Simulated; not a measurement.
# ZnS (F-43m): F_i (void), q = 0

One charge state (0) of a interstitial in ZnS (F-43m), run in a cell of 54 host atoms with 1 F put in.

Calculated with an electronic-structure code; plane-wave PAW DFT, r2SCAN; relaxation and single points of a defect supercell.

## 1. Starting point

The cell holds 55 atoms: 27 Zn, 27 S and 1 F. Its edges and angles: a = 11.435 Å, b = 11.435 Å, c = 11.435 Å, α = 60.0°, β = 60.0°, γ = 60.0°. It derives from ZnS (space group F-43m). Nearest the centre at fractional (0.083, 0.750, 0.750): F55 at 0.00 Å, Zn17 at 2.33 Å, Zn13 at 2.33 Å, Zn5 at 2.33 Å, Zn35 at 2.33 Å, S52 at 2.70 Å, S48 at 2.70 Å, S54 at 2.70 Å.

The host's dielectric constants go in as inputs: 6.09 for the electrons alone, 9.21 with the ions, computed on the host (DFPT, PBEsol, on the r2SCAN cell), and a cell off the functional's own equilibrium shifts the ionic part.

The cell's shortest repeat is 11.4 Å.

The run is spin-polarised, with the moment locked to 1 μB.

## 2. Relaxing the atoms, r2SCAN

Each atom starts 0.05 Å or so off its site in a random direction: a symmetric start keeps its symmetry, and would miss off-centre moves and Jahn–Teller distortions. Forces are taken at one point at (¼, ¼, ¼). The electron count is odd, so at least one spin is unpaired; this run locks the moment at 1 μB.

q0_M1.relax/input.yaml reads:

```yaml
crystal:
  lattice:
    - [0.0, 8.08548368, 8.08548368]
    - [8.08548368, 0.0, 8.08548368]
    - [8.08548368, 8.08548368, 0.0]
  atoms:
    - { symbol: Zn, position: [0.0, 0.0, 0.0] }
    - { symbol: S, position: [0.25, 0.25, 0.25] }
    - { symbol: Zn, position: [0.0, 0.0, 0.33333333] }
    - { symbol: S, position: [0.25, 0.25, 0.58333333] }
    - { symbol: Zn, position: [0.0, 0.0, 0.66666667] }
    - { symbol: S, position: [0.25, 0.25, 0.91666667] }
    - { symbol: Zn, position: [0.0, 0.33333333, 0.0] }
    - { symbol: S, position: [0.25, 0.58333333, 0.25] }
    - { symbol: Zn, position: [0.0, 0.33333333, 0.33333333] }
    - { symbol: S, position: [0.25, 0.58333333, 0.58333333] }
    - { symbol: Zn, position: [0.0, 0.33333333, 0.66666667] }
    - { symbol: S, position: [0.25, 0.58333333, 0.91666667] }
    - { symbol: Zn, position: [0.0, 0.66666667, 0.0] }
    - { symbol: S, position: [0.25, 0.91666667, 0.25] }
    - { symbol: Zn, position: [0.0, 0.66666667, 0.33333333] }
    - { symbol: S, position: [0.25, 0.91666667, 0.58333333] }
    - { symbol: Zn, position: [0.0, 0.66666667, 0.66666667] }
    - { symbol: S, position: [0.25, 0.91666667, 0.91666667] }
    - { symbol: Zn, position: [0.33333333, 0.0, 0.0] }
    - { symbol: S, position: [0.58333333, 0.25, 0.25] }
    - { symbol: Zn, position: [0.33333333, 0.0, 0.33333333] }
    - { symbol: S, position: [0.58333333, 0.25, 0.58333333] }
    - { symbol: Zn, position: [0.33333333, 0.0, 0.66666667] }
    - { symbol: S, position: [0.58333333, 0.25, 0.91666667] }
    - { symbol: Zn, position: [0.33333333, 0.33333333, 0.0] }
    - { symbol: S, position: [0.58333333, 0.58333333, 0.25] }
    - { symbol: Zn, position: [0.33333333, 0.33333333, 0.33333333] }
    - { symbol: S, position: [0.58333333, 0.58333333, 0.58333333] }
    - { symbol: Zn, position: [0.33333333, 0.33333333, 0.66666667] }
    - { symbol: S, position: [0.58333333, 0.58333333, 0.91666667] }
    - { symbol: Zn, position: [0.33333333, 0.66666667, 0.0] }
    - { symbol: S, position: [0.58333333, 0.91666667, 0.25] }
    - { symbol: Zn, position: [0.33333333, 0.66666667, 0.33333333] }
    - { symbol: S, position: [0.58333333, 0.91666667, 0.58333333] }
    - { symbol: Zn, position: [0.33333333, 0.66666667, 0.66666667] }
    - { symbol: S, position: [0.58333333, 0.91666667, 0.91666667] }
    - { symbol: Zn, position: [0.66666667, 0.0, 0.0] }
    - { symbol: S, position: [0.91666667, 0.25, 0.25] }
    - { symbol: Zn, position: [0.66666667, 0.0, 0.33333333] }
    - { symbol: S, position: [0.91666667, 0.25, 0.58333333] }
    - { symbol: Zn, position: [0.66666667, 0.0, 0.66666667] }
    - { symbol: S, position: [0.91666667, 0.25, 0.91666667] }
    - { symbol: Zn, position: [0.66666667, 0.33333333, 0.0] }
    - { symbol: S, position: [0.91666667, 0.58333333, 0.25] }
    - { symbol: Zn, position: [0.66666667, 0.33333333, 0.33333333] }
    - { symbol: S, position: [0.91666667, 0.58333333, 0.58333333] }
    - { symbol: Zn, position: [0.66666667, 0.33333333, 0.66666667] }
    - { symbol: S, position: [0.91666667, 0.58333333, 0.91666667] }
    - { symbol: Zn, position: [0.66666667, 0.66666667, 0.0] }
    - { symbol: S, position: [0.91666667, 0.91666667, 0.25] }
    - { symbol: Zn, position: [0.66666667, 0.66666667, 0.33333333] }
    - { symbol: S, position: [0.91666667, 0.91666667, 0.58333333] }
    - { symbol: Zn, position: [0.66666667, 0.66666667, 0.66666667] }
    - { symbol: S, position: [0.91666667, 0.91666667, 0.91666667] }
    - { symbol: F, position: [0.083333, 0.75, 0.75] }
  host:
    repeats: [3, 3, 3]
    atoms:
      - { symbol: Zn, position: [0.0, 0.0, 0.0] }
      - { symbol: S, position: [0.75, 0.75, 0.75] }
basis:
  ecutwfc: 500
  xc_grid: 2
hamiltonian:
  xc: r2scan
  pseudopotentials: { kind: paw, paw: { folder: soft_1 } }
kpoints:
  mp_grid: { grid: [1, 1, 1], shift: [0.25, 0.25, 0.25] }
magnetization:
  spin_polarized: true
  initial_magnetization: 1
  spin_locking: { lock_magnetization: hard }
scf:
  occupations: { method: fixed }
  max_iter: 60
output:
  forces: true
  charged_corrections:
    epsilon: 6.09
    static_epsilon: 9.21
    defect_position: [0.083333, 0.75, 0.75]
relax:
  f_tol: 0.02
  max_steps: 80
  random_displacement: { amplitude: 0.05, seed: 1151 }
checkpoint:
  write: "../q0_M1.relax.run"
  compress: false
  write_wavefunctions: true
  write_every: 100000
```

Run with:

```
$ dft run input.yaml --threads 4 --pin off --max-ram 15073MiB --backend cpu --events-out ev --progress --plain --runs-dir out
```

Numbers of over 12 decimals in the logs are rounded to 6 here.

Log:

```text
[... repeated set-up lines and file paths are left out, and long positions are rounded to six places ...]
Warning: This run holds its total moment fixed (magnetization.spin_locking.lock_magnetization: hard) and mixes its density by anderson or broyden (scf.mixing.algorithm, typed or taken by auto). [...]
Engine: dft, aarch64-unknown-linux-gnu
Pseudopotentials: kind: paw
Pseudopotential: Zn, paw, valence charge 12, recommended cutoff 500 eV (meta_gga), soft_1/Zn.paw
Pseudopotential: S, paw, valence charge 6, recommended cutoff 500 eV (meta_gga), soft_1/S.paw
Pseudopotential: F, paw, valence charge 7, recommended cutoff 500 eV (meta_gga), soft_1/F.paw
Functional definition: r2SCAN
  parameter k0 = 0.174
  parameter k1 = 0.065
  parameter a1 = 4.9479
  exchange = r2scan_x(k0 = k0, k1 = k1, a1 = a1)
  correlation = r2scan_c
Crystal: 55 atoms, lattice volume = 1057.178 Å³
Basis set: ecut = 500 eV, 26813 PW (Γ), exchange–correlation on 180×180×180 points (8 copies of the dense FFT grid, shifted against one another)
Bands: 302, of which v1, the nominal top of the filled ones, is band 247 counted from 1 (246 counted from 0)
Symmetry: 1 space group operations
k-points: 1
Non-local potential: Zn, projectors of the file, l = 0: 2, l = 1: 2, l = 2: 3, l = 3: 1
Non-local potential: S, projectors of the file, l = 0: 2, l = 1: 2, l = 2: 1
Non-local potential: F, projectors of the file, l = 0: 2, l = 1: 2, l = 2: 1
PAW form: soft (Blöchl's): semilocal exchange-correlation on the pseudo side does not see the compensation charge
PAW frozen core: Zn, regenerated for the run's functional (the file was generated under x = pbe(κ = 0.804, μ = 0.219515), c = pbe(β = 0.066725))
PAW frozen core: S, regenerated for the run's functional (the file was generated under x = pbe(κ = 0.804, μ = 0.219515), c = pbe(β = 0.066725))
PAW frozen core: F, regenerated for the run's functional (the file was generated under x = pbe(κ = 0.804, μ = 0.219515), c = pbe(β = 0.066725))
PAW one-centre angular grid: Zn, 590 points (default); XC on 160 Gauss nodes
PAW one-centre angular grid: S, 302 points (default); XC on 160 Gauss nodes
PAW one-centre angular grid: F, 302 points (default); XC on 160 Gauss nodes
Initial density: superposition of atomic densities (chi_scale 0.1, normalization cell, long waves kept (reshape's long-wave potential 0.71 eV rms))
Starting moments: Σ|m| = 1 μB on 55 of 55 sites
Initial wavefunctions: pseudopotential atomic-orbital guess
Functional: x = r2scan, c = r2scan; τ floored in thin density (d = 2e-4 eV/Å³)
SCF iter   1: F=—  HF=-115147.263781 eV  |F-HF|=—  |Δ(HF+E_count)|=         —  Δρ=7.57e-2 (↑7.53e-2 ↓7.57e-2)  dr2=4.35e2  dr2_τ=1.86e0  dr2_m=1.96e-2  M=1.000 μB ∫|m|=1.005 μB  β_m=1.20  ethr=3.10e-3  ⟨swp⟩=5.0  Hψ=2238  notcnv=0  defer=92
preconditioner: auto → Resta (q_TF=auto, 2.403 Å⁻¹)  ε∞=5.4  [insulator: Δε(μ)=0.057 eV  Ē_g=12.146 eV  n_scr=258 (ndim 8)  ℏωp=25.4 eV  f_vac=0.000  ε∞_Penn≈5.4]
spin=Collinear: Resta preconditioning applied to the charge; magnetization (m = ρ↑ − ρ↓) channel mixes plain (no charge-response kernel on spin).
SCF iter   2: F=—  HF=-115110.473057 eV  |F-HF|=—  |Δ(HF+E_count)|=    3.68e1  Δρ=2.96e-2 (↑2.96e-2 ↓2.90e-2)  dr2=2.10e1  dr2_τ=1.34e0  dr2_m=2.37e-2  M=1.000 μB ∫|m|=1.066 μB  β_m=1.20  ethr=3.10e-3  ⟨swp⟩=4.0  Hψ=1834  notcnv=0  defer=103  κ⁻¹=1.0e0(r=1)
SCF iter   3: F=—  HF=-115107.733347 eV  |F-HF|=—  |Δ(HF+E_count)|=    2.74e0  Δρ=1.71e-2 (↑1.71e-2 ↓1.69e-2)  dr2=8.06e0  dr2_τ=5.92e-2  dr2_m=1.20e-3  M=1.000 μB ∫|m|=1.143 μB  β_m=1.20  ethr=3.10e-3  ⟨swp⟩=2.0  Hψ=1158  notcnv=0  defer=106  κ⁻¹=5.5e-3(r=2)
SCF iter   4: F=—  HF=-115106.905272 eV  |F-HF|=—  |Δ(HF+E_count)|=   8.28e-1  Δρ=8.40e-3 (↑6.11e-3 ↓8.40e-3)  dr2=1.81e0  dr2_τ=1.23e-2  dr2_m=5.54e-2  M=1.000 μB ∫|m|=1.202 μB  β_m=1.20  ethr=1.63e-3  ⟨swp⟩=4.0  Hψ=1167  notcnv=0  defer=106  κ⁻¹=1.3e-3(r=3)
SCF iter   5: F=—  HF=-115106.890610 eV  |F-HF|=—  |Δ(HF+E_count)|=   1.47e-2  Δρ=5.44e-3 (↑5.44e-3 ↓5.19e-3)  dr2=1.04e0  dr2_τ=1.34e-2  dr2_m=5.88e-3  M=1.000 μB ∫|m|=1.191 μB  β_m=1.20  ethr=3.67e-4  ⟨swp⟩=2.0  Hψ=1000  notcnv=0  defer=107  κ⁻¹=4.2e-4(r=4)
SCF iter   6: F=—  HF=-115106.906712 eV  |F-HF|=—  |Δ(HF+E_count)|=   1.61e-2  Δρ=4.11e-3 (↑2.12e-3 ↓4.11e-3)  dr2=1.95e-1  dr2_τ=4.04e-3  dr2_m=5.48e-2  M=1.000 μB ∫|m|=1.186 μB  β_m=1.20  ethr=2.11e-4  ⟨swp⟩=3.0  Hψ=1079  notcnv=0  defer=107  κ⁻¹=1.1e-4(r=5)
SCF iter   7: F=—  HF=-115106.939853 eV  |F-HF|=—  |Δ(HF+E_count)|=   3.31e-2  Δρ=1.92e-3 (↑1.56e-3 ↓1.92e-3)  dr2=1.05e-1  dr2_τ=4.91e-4  dr2_m=1.77e-3  M=1.000 μB ∫|m|=1.183 μB  β_m=1.20  ethr=3.96e-5  ⟨swp⟩=2.5  Hψ=1079  notcnv=0  defer=107  κ⁻¹=7.0e-5(r=6)
SCF iter   8: F=—  HF=-115106.951402 eV  |F-HF|=—  |Δ(HF+E_count)|=   1.15e-2  Δρ=1.71e-3 (↑1.20e-3 ↓1.71e-3)  dr2=7.87e-2  dr2_τ=3.03e-4  dr2_m=1.87e-3  M=1.000 μB ∫|m|=1.190 μB  β_m=1.20  ethr=2.13e-5  ⟨swp⟩=2.0  Hψ=998  notcnv=0  defer=107  κ⁻¹=1.7e-5(r=7)
SCF iter   9: F=—  HF=-115106.953246 eV  |F-HF|=—  |Δ(HF+E_count)|=   1.84e-3  Δρ=1.78e-3 (↑8.43e-4 ↓1.78e-3)  dr2=5.57e-2  dr2_τ=2.36e-4  dr2_m=4.97e-3  M=1.000 μB ∫|m|=1.191 μB  β_m=1.20  ethr=1.60e-5  ⟨swp⟩=3.0  Hψ=1001  notcnv=0  defer=107  κ⁻¹=6.3e-6(r=8)
SCF iter  10: F=—  HF=-115106.952255 eV  |F-HF|=—  |Δ(HF+E_count)|=   9.90e-4  Δρ=1.60e-3 (↑7.85e-4 ↓1.60e-3)  dr2=4.81e-2  dr2_τ=1.77e-4  dr2_m=3.73e-3  M=1.000 μB ∫|m|=1.178 μB  β_m=1.20  ethr=1.13e-5  ⟨swp⟩=2.5  Hψ=972  notcnv=0  defer=107  κ⁻¹=7.6e-5(r=8)
SCF iter  11: F=—  HF=-115106.958142 eV  |F-HF|=—  |Δ(HF+E_count)|=   5.89e-3  Δρ=2.20e-3 (↑7.02e-4 ↓2.20e-3)  dr2=7.80e-2  dr2_τ=6.15e-4  dr2_m=7.88e-3  M=1.000 μB ∫|m|=1.165 μB  β_m=1.20  ethr=9.75e-6  ⟨swp⟩=3.0  Hψ=1002  notcnv=0  defer=107  κ⁻¹=4.4e-5(r=8)
SCF iter  12: F=—  HF=-115106.955614 eV  |F-HF|=—  |Δ(HF+E_count)|=   2.53e-3  Δρ=2.06e-3 (↑5.98e-4 ↓2.06e-3)  dr2=5.51e-2  dr2_τ=3.49e-4  dr2_m=8.71e-3  M=1.000 μB ∫|m|=1.165 μB  β_m=1.20  ethr=9.75e-6  ⟨swp⟩=2.5  Hψ=999  notcnv=0  defer=107  κ⁻¹=5.1e-4(r=8)
SCF iter  13: F=—  HF=-115106.956626 eV  |F-HF|=—  |Δ(HF+E_count)|=   1.01e-3  Δρ=1.75e-3 (↑5.86e-4 ↓1.75e-3)  dr2=3.90e-2  dr2_τ=2.34e-4  dr2_m=6.11e-3  M=1.000 μB ∫|m|=1.169 μB  β_m=1.20  ethr=9.75e-6  ⟨swp⟩=2.0  Hψ=831  notcnv=0  defer=107  κ⁻¹=3.0e-4(r=8)
SCF iter  14: F=—  HF=-115106.955738 eV  |F-HF|=—  |Δ(HF+E_count)|=   8.88e-4  Δρ=1.17e-3 (↑3.77e-4 ↓1.17e-3)  dr2=1.68e-2  dr2_τ=1.05e-4  dr2_m=2.73e-3  M=1.000 μB ∫|m|=1.234 μB  β_m=1.20  ethr=7.91e-6  ⟨swp⟩=4.0  Hψ=1004  notcnv=0  defer=107  κ⁻¹=1.5e-3(r=8)
[...]
SCF iter  10: F=—  HF=-115108.326258 eV  |F-HF|=—  |Δ(HF+E_count)|=   9.87e-9  Δρ=1.84e-6 (↑6.22e-7 ↓1.84e-6)  dr2=3.75e-8  dr2_τ=2.10e-10  dr2_m=6.46e-9  M=1.000 μB ∫|m|=1.201 μB  β_m=1.20  ethr=5.24e-12  ⟨swp⟩=3.0  Hψ=1590  notcnv=0  κ⁻¹=1.5e-1(r=7)
SCF iter  11: F=—  HF=-115108.326258 eV  |F-HF|=—  |Δ(HF+E_count)|=   3.57e-7  Δρ=3.81e-6 (↑3.18e-6 ↓3.81e-6)  dr2=3.56e-7  dr2_τ=1.30e-8  dr2_m=4.71e-8  M=1.000 μB ∫|m|=1.201 μB  β_m=1.20  ethr=5.24e-12  ⟨swp⟩=5.0  Hψ=2245  notcnv=0
Mixer restart at iter 11: flushing history
SCF iter  12: F=—  HF=-115108.326258 eV  |F-HF|=—  |Δ(HF+E_count)|=   3.33e-7  Δρ=2.03e-6 (↑2.03e-6 ↓1.75e-6)  dr2=1.45e-7  dr2_τ=3.09e-10  dr2_m=2.22e-9  M=1.000 μB ∫|m|=1.201 μB  β_m=1.20  ethr=5.24e-12  ⟨swp⟩=3.0  Hψ=1027  notcnv=0  defer=101  κ⁻¹=1.0e0(r=1)
SCF iter  13: F=—  HF=-115108.326258 eV  |F-HF|=—  |Δ(HF+E_count)|=   9.79e-9  Δρ=1.12e-6 (↑1.12e-6 ↓6.51e-7)  dr2=2.22e-8  dr2_τ=1.42e-10  dr2_m=4.14e-9  M=1.000 μB ∫|m|=1.201 μB  β_m=1.20  ethr=5.24e-12  ⟨swp⟩=3.0  Hψ=1596  notcnv=0  κ⁻¹=3.2e-1(r=2)
SCF iter  14: F=—  HF=-115108.326258 eV  |F-HF|=—  |Δ(HF+E_count)|=   2.14e-8  Δρ=1.72e-6 (↑3.84e-7 ↓1.72e-6)  dr2=2.37e-8  dr2_τ=1.62e-10  dr2_m=7.83e-9  M=1.000 μB ∫|m|=1.201 μB  β_m=1.20  ethr=4.50e-12  ⟨swp⟩=3.0  Hψ=1596  notcnv=0  κ⁻¹=5.6e-2(r=3)
SCF iter  15: F=—  HF=-115108.326258 eV  |F-HF|=—  |Δ(HF+E_count)|=   3.09e-9  Δρ=1.82e-6 (↑3.43e-7 ↓1.82e-6)  dr2=2.92e-8  dr2_τ=1.55e-10  dr2_m=7.55e-9  M=1.000 μB ∫|m|=1.201 μB  β_m=1.20  ethr=4.50e-12  ⟨swp⟩=3.0  Hψ=1590  notcnv=0  κ⁻¹=1.3e-3(r=4)
SCF iter  16: F=—  HF=-115108.326258 eV  |F-HF|=—  |Δ(HF+E_count)|=   1.40e-9  Δρ=1.80e-6 (↑3.44e-7 ↓1.80e-6)  dr2=2.90e-8  dr2_τ=1.52e-10  dr2_m=7.22e-9  M=1.000 μB ∫|m|=1.201 μB  β_m=1.20  ethr=4.50e-12  ⟨swp⟩=2.0  Hψ=878  notcnv=0  κ⁻¹=2.5e-5(r=5)
SCF iter  17: F=—  HF=-115108.326258 eV  |F-HF|=—  |Δ(HF+E_count)|=   1.73e-8  Δρ=6.08e-7 (↑4.29e-7 ↓6.08e-7)  dr2=6.98e-9  dr2_τ=3.44e-11  dr2_m=1.41e-9  M=1.000 μB ∫|m|=1.201 μB  β_m=1.20  ethr=4.50e-12  ⟨swp⟩=3.0  Hψ=1596  notcnv=0  κ⁻¹=1.2e-5(r=6)
SCF iter  18: F=-115108.326258 eV  HF=-115108.326258 eV  |F-HF|=3.64e-10  |Δ(HF+E_count)|=   1.50e-8  Δρ=2.45e-7 (↑2.20e-7 ↓2.45e-7)  dr2=2.87e-9  dr2_τ=8.41e-12  dr2_m=2.26e-11  M=1.000 μB ∫|m|=1.201 μB  ethr=1.42e-12  ⟨swp⟩=4.0  Hψ=1898  notcnv=0
at 1 of the mixer's solves, the last at iteration 10, it left a direction of its history that read negative out of its fit and stepped the other way along it
SCF 5 converged in 18 iterations: F = -115108.326258 eV  dr2 = 2.87e-9
relax step   5: F+E_penalty+E_count = -115108.32625803 eV  Δ(F+E_penalty+E_count) = -9.067e-4 eV  max|allowed force component| = 9.271e-3 eV/Å  Δτ_max = 0.0041 Å  (18 SCF iters, accepted)
NSCF: frozen V_eff on 1 k-points
the band table was solved once a step of the walk had ended and its energy, with any forces and stress, was formed, with the checks that follow a solve (2684 applications of the Hamiltonian). They found nothing against the state; [...]
iter 1 solved again at ethr=1.00e-12 eV; its pass at ethr=3.10e-3 eV (dr2=2.87e-9 eV) is discarded
SCF iter   1: F=—  HF=-115108.326258 eV  |F-HF|=—  |Δ(HF+E_count)|=         —  Δρ=2.46e-7 (↑2.20e-7 ↓2.46e-7)  dr2=2.87e-9  dr2_τ=8.41e-12  dr2_m=2.36e-11  M=1.000 μB ∫|m|=1.201 μB  β_m=1.20  ethr=1.00e-12  ⟨swp⟩=2.0  Hψ=2175  notcnv=0
SCF iter   2: F=-115108.326258 eV  HF=-115108.326258 eV  |F-HF|=1.60e-10  |Δ(HF+E_count)|=  2.91e-11  Δρ=1.78e-7 (↑1.78e-7 ↓1.78e-7)  dr2=1.89e-9  dr2_τ=4.19e-12  dr2_m=9.88e-13  M=1.000 μB ∫|m|=1.201 μB  ethr=1.00e-12  ⟨swp⟩=2.0  Hψ=1009  notcnv=0
SCF 6 converged in 2 iterations: F = -115108.326258 eV  dr2 = 1.89e-9
NSCF: frozen V_eff on 1 k-points
the band table was solved once a step of the walk had ended and its energy, with any forces and stress, was formed, with the checks that follow a solve (1823 applications of the Hamiltonian). They found nothing against the state; [...]
SCF converged after 2 iterations
Stability not checked: this state was not tested for a lower state beside it, because the mixer in use, unlike msr1, does not test its closes by its own steps (another_mixer; see scf.mixing.algorithm and scf.lower_state_search)
Magnetization: 1.0000 μB (247.0000 up, 246.0000 down)
Absolute magnetization: 1.2061 μB (∫|ρ↑−ρ↓|, with the PAW one-centre terms)
Spin contamination: 0.0008 ħ² per cell (⟨S²⟩ above its minimum at these occupations)
Per-site moments (μB) at R_I (Å): [(0.00384627, 0.942184), (0.021491, 0.957944), (0.00412599, 0.944488), [... 52 left out ...]
Free energy (F): -115108.326258 eV
Harris-Foulkes:  -115108.326258 eV  (|F-HF|=1.60e-10)
Internal energy: -115108.326258 eV  (E = F + TS)
E sigma→0 (E₀):  -115108.326258 eV
Fermi energy:    5.633836 (↑ 5.617662, ↓ 5.633836) eV
--- Per-component energies (eV) ---
  E_band       = -34.455382
  E_kinetic    = 7009.949714
  E_local      = -62174.962959  (includes V_loc(G=0)·N_el)
  E_nonlocal   = 23331.445432
  E_hartree    = 23823.380467
  E_xc         = -4234.780631
  E_vxc        = -3906.556883  (∫ρ·V_xc dr)
  E_paw        = -68610.223043  (= ΣΔE_a)
  E_vpaw       = -12132.776444  (= ΣTr[D̂ρ^β])
  E_aug_tail   = 0.002180  (compensation charges beyond the density's cutoff)
  E_vtau       = 191.682401  (kinetic-family band-sum trace: ∫τ·v_τ [+ j·A + Jᵃ·Aᵃ] dr)
  E_ewald      = -34245.211670
  E_core_change = -7.925748  (= ΣΔE_core)
  E_smearing   = -0.000000  (= −TS)
  E_closure    = 0.000000  (closes the sum)
  Σ components = -115108.326258   (vs F -115108.326258, Δ=0.00e0)
--- Forces (eV/Å), atoms counted from 1 ---
  atom   1  Zn    -0.00703715    -0.00025042     0.00167242
  atom   2  S     -0.00069240    -0.00399077     0.00184895
  [... 2 atoms left out ...]
  atom   5  Zn     0.00369712    -0.00680267    -0.00077388
  [... 4 atoms left out ...]
  atom  10  S     -0.00876846    -0.00087701    -0.00234556
  [... 2 atoms left out ...]
  atom  13  Zn     0.00440544     0.00249868    -0.00601679
  [... 2 atoms left out ...]
  atom  16  S     -0.00316383    -0.00115683     0.00597200
  atom  17  Zn     0.00545620     0.00870242     0.00329517
  [... 17 atoms left out ...]
  atom  35  Zn     0.00708975    -0.00175026    -0.00355816
  [... 12 atoms left out ...]
  atom  48  S      0.00064543    -0.00263339     0.00152255
  [... 3 atoms left out ...]
  atom  52  S      0.00224045    -0.00233303    -0.00337524
  [... 1 atom left out ...]
  atom  54  S      0.00188689    -0.00106834    -0.00211323
  atom  55  F     -0.00628284    -0.00134647     0.00431261
  max |Σ_I F_I| component: 1.42e-3 eV/Å
--- Band table (eV) ---
  k-point 0 ↑: bands = ["-18.0204", "-8.0278", "-7.6473", "-7.4670", [... 294 left out ...] "13.0019", "13.0089", "13.0727", "13.0954"]
  k-point 0 ↓: bands = ["-18.0173", "-7.9940", "-7.6105", "-7.4289", [... 294 left out ...] "13.0119", "13.0202", "13.0903", "13.1071"]
--- Relaxed structure (5 steps of the walk, 5 accepted, 0 SCFs on fresh bases) ---
  F+E_penalty+E_count = -115108.32625803 eV   max|allowed force component| = 9.271e-3 eV/Å
  atoms:
    - { symbol: Zn, position: [-0.002067, 0.001883, 0.001354] }
    - { symbol: S, position: [0.248882, 0.250902, 0.250120] }
    [... 2 atoms left out ...]
    - { symbol: Zn, position: [0.004212, -0.016506, 0.671892] }
    [... 4 atoms left out ...]
    - { symbol: S, position: [0.257749, 0.576439, 0.575816] }
    [... 2 atoms left out ...]
    - { symbol: Zn, position: [0.004036, 0.672253, -0.017176] }
    [... 2 atoms left out ...]
    - { symbol: S, position: [0.257068, 0.924149, 0.575665] }
    - { symbol: Zn, position: [0.003932, 0.672984, 0.672909] }
    [... 17 atoms left out ...]
    - { symbol: Zn, position: [0.315990, 0.672222, 0.671743] }
    [... 12 atoms left out ...]
    - { symbol: S, position: [0.908403, 0.576282, 0.924539] }
    [... 3 atoms left out ...]
    - { symbol: S, position: [0.908469, 0.925484, 0.575676] }
    [... 1 atom left out ...]
    - { symbol: S, position: [0.908868, 0.924513, 0.923277] }
    - { symbol: F, position: [0.082030, 0.750094, 0.749540] }
```

Run time: 11 min. Hardware: 4 threads of Arm Neoverse V1, shared host; peak memory 5 GiB; 43 min of CPU time.

[end of part 1 of 2]

[Logs are printed without paths, hosts, clocks, repeated set-up lines and the standing remarks that a program may print on its own settings, such as how far it seeks lower states.]

[Hosts, paths, dates, database ids (printed as entryN), source tags and the programs' standing remarks are cut or masked in the printed files.]

[A defect's name tells the site on which it was built; relaxed atoms can leave that site.]

[For some hosts the program warned that the k-mesh of the response run may be too coarse for force constants and the static dielectric constant; such warnings are not shown here.]
